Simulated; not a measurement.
Related calculations, starting from SiO2 (P3_221).

```xyz
9
Lattice="4.9164 0.0000 0.0000 -2.4582 4.2577 0.0000 0.0000 0.0000 5.4084" Properties=species:S:1:pos:R:3 pbc="T T T"
Si    2.3094    0.0000    3.6056
Si   -1.1547    2.0000    1.8028
Si    1.3035    2.2577    0.0000
O     1.3754    1.1393    4.2487
O     3.2420    0.6215    2.4459
O     2.7571    2.4970    0.6431
O     0.2990    1.7607    1.1597
O    -1.0828    3.1184    2.9625
O     0.7839    3.6362    4.7653
```

The cell and positions come from the Crystallography Open Database and are kept as given unless a step says otherwise.

Gaps on one mesh (6×6×2 mesh, 472 empty bands, screening to 150 eV, PAW set soft_1 files) as the start is changed. Program: an electronic-structure code.

```
                         run  exact-exchange fraction  start gap (eV)  G0W0 gap (eV)
                         PBE                        0           5.993          8.944
PBE with 15 % exact exchange                     0.15           7.545          9.559
PBE with 30 % exact exchange                      0.3           9.120         10.094
PBE with 40 % exact exchange                      0.4          10.180         10.413
PBE with 90 % exact exchange                      0.9          15.581         11.696
```

Q: Fit the last column against the exact-exchange fraction by a straight line and predict the withheld run, PBE with 20 % exact exchange (exact-exchange fraction = 0.2). How good is the prediction?

Least squares: the means are x = 0.35 and y = 10.141 eV; Σ(x − x̄)(y − ȳ) = 1.407 and Σ(x − x̄)² = 0.47, so the slope is 2.993.

G0W0: 9.094 +2.9931 x eV, with an r.m.s. residual of 0.106 eV. It predicts 9.692 eV; the run gave 9.745 eV, a miss of +0.053 eV, 2 % of the range of the series. The prediction is good.

With all rows in place the slope between neighbours lies between +2.566 and +4.1, so the series is no line and its intercept is not to be trusted.

The start's gap rises by 10.67 eV per unit and the G0W0 gap by 2.99 eV, 28 % of it: G0W0 removes part of the dependence on its start, not all.

Limits: not at the basis limit; coarse k mesh.

Measured cost of this study's runs, whether or not they are used above (G0W0, SiO2, 9 atoms, k-mesh 6×6×2, cutoff 420 eV, 472 empty bands, screening cutoff 150 eV, contour deformation), all on 1 × NVIDIA H100 80GB HBM3 (shared by up to 6 runs) with 3 threads of AMD EPYC 7R13 (Zen 3), shared host:

| level | runs | wall time |
| --- | --- | --- |
| PBE | 1 | 36 s |
| PBEh | 5 | 84 s to 2.2 min each |

[Paths, hosts, dates, memory and timing lines, banners, echoed tables and standing remarks are left out of the program output.]

[Logs are printed without paths, hosts, clocks, repeated set-up lines and the standing remarks that a program may print on its own settings, such as how far it seeks lower states.]

[Runs of the session that timed out or met a known fault of the program may be left out.]

[Cells called generated may have been cut or substituted from an entry of the Crystallography Open Database or the Materials Project.]

[Hosts, paths, dates, database ids (printed as entryN), source tags and the programs' standing remarks are cut or masked in the printed files.]
